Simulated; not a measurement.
# Rb2ScCuF6 (Fm-3m): the dielectric response by several routes

Wanted: ε∞ of Rb2ScCuF6 (Fm-3m) from perturbation theory, a sum over states and the RPA step of G0W0, with cost.

Method: linear response on PBE, plane waves, PAW.

Most raw output is cut from this account.

In doubt: one-shot GW on d or f shells is unsure (step 4), so the values of those runs are not to be relied on.

### 1. Set-up

Symmetry: Fm-3m, No. 225, cubic system. The conventional cell has a = 8.666 Å, b = 8.666 Å, c = 8.666 Å, α = 90.00°, β = 90.00°, γ = 90.00°. Nearest to Rb lie 12 F at 3.07 Å. Sc has 6 F at 2.04 Å nearest. Cu has 6 F at 2.29 Å nearest. F has 1 Sc at 2.04 Å and 1 Cu at 2.29 Å and 4 Rb at 3.07 Å nearest. Farther neighbours and most contacts between anions are not listed.

As a file:

```cif
data_structure
_symmetry_space_group_name_H-M 'Fm-3m'
_symmetry_Int_Tables_number 225
_cell_length_a 8.6656
_cell_length_b 8.6656
_cell_length_c 8.6656
_cell_angle_alpha 90.000
_cell_angle_beta 90.000
_cell_angle_gamma 90.000
_cell_volume 650.72
loop_
_atom_site_label
_atom_site_type_symbol
_atom_site_symmetry_multiplicity
_atom_site_Wyckoff_symbol
_atom_site_fract_x
_atom_site_fract_y
_atom_site_fract_z
_atom_site_occupancy
Rb1 Rb 8 c 0.25000 0.25000 0.75000 1
Sc1 Sc 4 a 0.00000 0.00000 0.00000 1
Cu1 Cu 4 b 0.50000 0.00000 0.00000 1
F1 F 24 e 0.23586 0.00000 0.00000 1
```

The cell and positions are those that the Materials Project relaxed with its own functionals (PBE, PBE+U or r2SCAN), kept fixed.

### 2. Response to a homogeneous field

The response to a uniform field gives ε∞, a yardstick for the screening that GW builds on its mesh.

This step: dielectric response by perturbation theory, PBE, plane waves, PAW; PAW set soft_1.

File input.yaml:

```yaml
crystal:
  lattice:
    - [0.0, 4.3327955954, 4.3327955954]
    - [4.3327955954, 0.0, 4.3327955954]
    - [4.3327955954, 4.3327955954, 0.0]
  atoms:
    - { symbol: Rb, position: [0.75, 0.75, 0.75] }
    - { symbol: Rb, position: [0.25, 0.25, 0.25] }
    - { symbol: Sc, position: [0.0, 0.0, 0.0] }
    - { symbol: Cu, position: [0.5, 0.5, 0.5] }
    - { symbol: F, position: [0.76413725, 0.23586275, 0.23586275] }
    - { symbol: F, position: [0.23586275, 0.23586275, 0.76413725] }
    - { symbol: F, position: [0.23586275, 0.76413725, 0.76413725] }
    - { symbol: F, position: [0.23586275, 0.76413725, 0.23586275] }
    - { symbol: F, position: [0.76413725, 0.23586275, 0.76413725] }
    - { symbol: F, position: [0.76413725, 0.76413725, 0.23586275] }
kpoints:
  mp_grid: { grid: [4, 4, 4] }
hamiltonian:
  xc: pbe
  pseudopotentials: { kind: paw, paw: { folder: soft_1 } }
scf:
  occupations: { method: fixed }
dielectric: {}
```

Started as:

```sh
$ dft run input.yaml --threads 2 --pin off --max-ram 92160MiB --backend cuda --events-out ev --progress --plain --runs-dir out --devices 1 --max-vram 13GiB
```

Wall time 38 s (1 × NVIDIA H100 80GB HBM3 (shared by 6 runs) with 2 threads of AMD EPYC 7R13 (Zen 3), shared host); peak memory 1.6 GiB; 45 s of CPU time.

Numbers from this step:

```yaml
stated_error_of_eps_infinity: 0.0054
```

One over ε∞ averages 0.38, above the quarter of exact exchange in PBE0, which should therefore fall short.

High-frequency dielectric tensor:

```
2.66 0.00 0.00
0.00 2.66 0.00
0.00 0.00 2.66
```

Born effective charge (e), principal values of the symmetric part by kind of site:

| atom | atoms with these values | low | middle | high | mean |
| --- | --- | --- | --- | --- | --- |
| Rb1 | 2 | 1.25 | 1.25 | 1.25 | 1.25 |
| Sc3 | 1 | 3.71 | 3.71 | 3.71 | 3.71 |
| Cu4 | 1 | 1.36 | 1.36 | 1.36 | 1.36 |
| F5 | 6 | -2.02 | -0.88 | -0.88 | -1.26 |

In full for Sc3:

```
3.71 0.00 0.00
0.00 3.71 0.00
0.00 0.00 3.71
```

### 3. Independent-particle spectrum

The independent-particle spectrum shows where the oscillator strength lies, before excitons and local fields.

This step: independent-particle optics on PBE, plane waves, PAW; PAW set soft_1.

input.yaml: that of step 2 with these lines changed.

```diff
@@ -17,3 +17,3 @@
 kpoints:
-  mp_grid: { grid: [4, 4, 4] }
+  mp_grid: { grid: [6, 6, 6] }
 hamiltonian:
@@ -23,2 +23,4 @@
   occupations: { method: fixed }
-dielectric: {}
+  n_extra_bands: 111
+output:
+  optics: { e_range: [0, 25], de: 0.1, sigma: 0.2 }
```

It took 25 s on 1 × NVIDIA H100 80GB HBM3 (shared by 6 runs) with 2 threads; peak memory 2 GiB.

Numbers from this step:

* ε∞ without local fields (xx, yy, zz): 2.789, 2.789, 2.789
* electrons in the f-sum (xx, yy, zz): 50.23, 50.23, 50.23
* bands in the explicit sum (the static value is completed to all bands): 156

The sum gives ε∞ = 2.79 without local fields.

The ε₂, xx=yy=zz has structure finer than the step of the table below, so its rows give means over 1 eV, whole bins alone (the curve runs from 0 to 25 eV). Peaks (eV: height): 2.8: 1.38, 4.3: 1.52, 7.5: 4.61, 10.2: 2.59, 17.1: 2.77, 18.9: 3.81, 20.7: 1.96.

Independent particles, no local fields, Gaussian width 0.2 eV. ε₂, xx=yy=zz against photon energy; means over each step:

| photon energy (eV) | ε₂, xx=yy=zz |
| --- | --- |
| 1 | 2.4e-4 |
| 2 | 0.155 |
| 3 | 0.548 |
| 4 | 0.712 |
| 5 | 0.263 |
| 6 | 0.177 |
| 7 | 1.58 |
| 8 | 2.14 |
| 9 | 0.849 |
| 10 | 2.11 |
| 11 | 1.75 |
| 12 | 1.05 |
| 13 | 1.27 |
| 14 | 1.07 |
| 15 | 0.745 |
| 16 | 1.15 |
| 17 | 2.30 |
| 18 | 1.99 |
| 19 | 3.13 |
| 20 | 1.08 |
| 21 | 1.50 |
| 22 | 0.884 |
| 23 | 0.673 |
| 24 | 0.521 |

The loss function, xx=yy=zz has structure finer than the step of the table below, so its rows give means over 0.5 eV, whole bins alone (the curve runs from 0 to 25 eV). Peaks (eV: height): 2.90: 0.202, 4.40: 0.211, 7.90: 0.462, 11.40: 0.450, 14.00: 0.459, 20.00: 1.16, 23.20: 1.46.

Independent particles, no local fields, Gaussian width 0.2 eV. The loss function, xx=yy=zz by photon energy; means over each step:

| photon energy (eV) | loss function, xx=yy=zz |
| --- | --- |
| 1.0 | 0 |
| 1.5 | 7.8e-4 |
| 2.0 | 0.00904 |
| 2.5 | 0.0666 |
| 3.0 | 0.1000 |
| 3.5 | 0.00177 |
| 4.0 | 0.0651 |
| 4.5 | 0.154 |
| 5.0 | 0.0352 |
| 5.5 | 0.0166 |
| 6.0 | 0.0174 |
| 6.5 | 0.0252 |
| 7.0 | 0.0450 |
| 7.5 | 0.171 |
| 8.0 | 0.360 |
| 8.5 | 0.274 |
| 9.0 | 0.0933 |
| 9.5 | 0.143 |
| 10.0 | 0.187 |
| 10.5 | 0.315 |
| 11.0 | 0.350 |
| 11.5 | 0.425 |
| 12.0 | 0.356 |
| 12.5 | 0.251 |
| 13.0 | 0.280 |
| 13.5 | 0.336 |
| 14.0 | 0.420 |
| 14.5 | 0.265 |
| 15.0 | 0.165 |
| 15.5 | 0.187 |
| 16.0 | 0.180 |
| 16.5 | 0.164 |
| 17.0 | 0.240 |
| 17.5 | 0.353 |
| 18.0 | 0.298 |
| 18.5 | 0.242 |
| 19.0 | 0.270 |
| 19.5 | 0.511 |
| 20.0 | 0.989 |
| 20.5 | 0.534 |
| 21.0 | 0.688 |
| 21.5 | 0.905 |
| 22.0 | 1.15 |
| 22.5 | 1.21 |
| 23.0 | 1.39 |
| 23.5 | 1.41 |
| 24.0 | 1.18 |
| 24.5 | 1.09 |

Independent particles, no local fields, Gaussian width 0.2 eV. Table of ε₁, xx=yy=zz by photon energy:

| photon energy (eV) | ε₁, xx=yy=zz |
| --- | --- |
| 0.0 | 2.74 |
| 0.5 | 2.75 |
| 1.0 | 2.79 |
| 1.5 | 2.88 |
| 2.0 | 3.08 |
| 2.5 | 3.37 |
| 3.0 | 1.94 |
| 3.5 | 2.80 |
| 4.0 | 3.58 |
| 4.5 | 1.94 |
| 5.0 | 2.43 |
| 5.5 | 2.76 |
| 6.0 | 3.10 |
| 6.5 | 3.61 |
| 7.0 | 4.50 |
| 7.5 | 2.99 |
| 8.0 | 1.28 |
| 8.5 | 1.37 |
| 9.0 | 2.69 |
| 9.5 | 2.79 |
| 10.0 | 2.77 |
| 10.5 | 1.40 |
| 11.0 | 1.49 |
| 11.5 | 1.14 |
| 12.0 | 1.33 |
| 12.5 | 1.74 |
| 13.0 | 1.73 |
| 13.5 | 1.54 |
| 14.0 | 1.09 |
| 14.5 | 1.49 |
| 15.0 | 1.91 |
| 15.5 | 2.11 |
| 16.0 | 2.22 |
| 16.5 | 2.72 |
| 17.0 | 2.08 |
| 17.5 | 1.19 |
| 18.0 | 1.67 |
| 18.5 | 2.13 |
| 19.0 | 0.108 |
| 19.5 | -0.935 |
| 20.0 | 0.141 |
| 20.5 | 0.864 |
| 21.0 | -0.0990 |
| 21.5 | -0.0912 |
| 22.0 | 0.0567 |
| 22.5 | 0.189 |
| 23.0 | 0.171 |
| 23.5 | 0.288 |
| 24.0 | 0.418 |
| 24.5 | 0.463 |
| 25.0 | 0.504 |

### 4. RPA screening from the G0W0 run

G0W0 replaces the xc potential by the self-energy, built once from these orbitals. Only a window of levels is corrected, while the sums run over the empty bands that the input names. This step takes PAW set soft_1 files.

This step: G0W0 on PBE, plane waves, PAW; PAW set soft_1.

input.yaml: that of step 3 with these lines changed.

```diff
@@ -17,3 +17,3 @@
 kpoints:
-  mp_grid: { grid: [6, 6, 6] }
+  mp_grid: { grid: [4, 4, 4] }
 hamiltonian:
@@ -23,4 +23,7 @@
   occupations: { method: fixed }
-  n_extra_bands: 111
-output:
-  optics: { e_range: [0, 25], de: 0.1, sigma: 0.2 }
+gw:
+  n_empty_bands: 892
+  ecut_chi: 180.0
+  qp_bands: [v3, c3]
+  qp_kpoints: band_edges
+  screening: { model: contour_deformation }
```

Wall time 41 s (1 × NVIDIA H100 80GB HBM3 (shared by 6 runs) with 2 threads); peak memory 2.7 GiB.

Numbers from this step:

* bands summed: 937
* RPA ε∞ on this mesh (eigenvalues): 2.558, 2.558, 2.558
* plane waves in the screening matrix: 893
* G0W0 gap on the mesh: 3.725 eV
* k of the valence top: 0, 0, -0.5
* k of the conduction bottom: 0, 0, 0
* starting gap on the mesh: 1.470 eV
* least direct G0W0 gap on the computed points: 3.796 eV

The gap on the mesh goes from 1.47 eV to 3.73 eV, a correction of +2.26 eV. The program marks an edge row as in doubt. Between the two edge states, bare exchange in place of the xc potential would open the gap by 14.67 eV, and correlation takes back 12.42 eV.

Mean over the mesh in bins of 0.25 1/Å. Table of static inverse dielectric function, diagonal by length of q+G:

length of q+G (Å⁻¹), static inverse dielectric function, diagonal and a bar from the least value:
```
     0.33      0.414 
     0.57      0.449 ##
     0.77      0.483 ####
     1.01      0.529 ######
     1.27      0.577 #########
     1.50      0.620 ###########
     1.75      0.663 #############
     2.00      0.704 ###############
     2.26      0.745 #################
     2.50      0.780 ###################
     2.76      0.812 #####################
     3.01      0.839 ######################
     3.25      0.860 ########################
     3.50      0.879 #########################
     3.75      0.894 #########################
     4.00      0.908 ##########################
     4.25      0.919 ###########################
     4.49      0.929 ###########################
     4.74      0.938 ############################
     4.99      0.946 ############################
     5.25      0.953 ############################
     5.49      0.959 #############################
     5.74      0.965 #############################
     6.00      0.970 #############################
     6.26      0.975 ##############################
     6.50      0.978 ##############################
     6.75      0.982 ##############################
```

### 5. The values together

Times are wall times on 1 × NVIDIA H100 80GB HBM3 (shared by 6 runs) with 2 threads of AMD EPYC 7R13 (Zen 3), shared host, good to a factor of about two.

| method | mesh | ε∞, low | middle | high | mean | time |
| --- | --- | --- | --- | --- | --- | --- |
| perturbation theory (local fields and xc kernel) | 4×4×4 (response on 64 points) | 2.66 | 2.66 | 2.66 | 2.66 | 38 s |
| sum over states (no local fields) | 6×6×6 | 2.79 | 2.79 | 2.79 | 2.79 | 25 s |
| RPA with local fields, on the GW mesh | 4×4×4 | 2.56 | 2.56 | 2.56 | 2.56 | 41 s |

### 6. Outcome

```
perturbation theory (local fields and xc kernel) : 2.66, 2.66, 2.66
sum over states (no local fields)                : 2.79, 2.79, 2.79
RPA with local fields, on the GW mesh            : 2.56, 2.56, 2.56
```

What this shows: Mean Born effective charge: Rb1 1.25, Sc3 3.71, Cu4 1.36, F5 -1.26 e. The most distinct maxima of the ε₂, xx=yy=zz lie at 7.5, 10.2, 17.1, 18.9 and 20.7 eV, the highest at 7.5 eV. Distinct peaks of the loss function, xx=yy=zz stand at 7.9, 11.4, 14.0, 20.0 and 23.2 eV; the one at 23.2 eV is strongest. The sum without local fields gives 2.79 in the mean against 2.66 by perturbation theory; local fields lower ε∞ and the xc kernel gives part of it back, though the sum also carries the error of its own mesh. The RPA values on the 4×4×4 mesh average 0.96 times those of perturbation theory (means 2.56 and 2.66). Without the xc kernel RPA should lie a little lower, as the mean does. PBE usually puts the gap too low, which tends to raise ε∞. Ions are clamped, so the lattice part of the static constant is not in these numbers.

[Paths, hosts, dates, memory and timing lines, banners, echoed tables and standing remarks are left out of the program output.]

[Logs are printed without paths, hosts, clocks, repeated set-up lines and the standing remarks that a program may print on its own settings, such as how far it seeks lower states.]

[Runs of the session that timed out or met a known fault of the program may be left out.]

[Cells called generated may have been cut or substituted from an entry of the Crystallography Open Database or the Materials Project.]

[Hosts, paths, dates, database ids (printed as entryN), source tags and the programs' standing remarks are cut or masked in the printed files.]
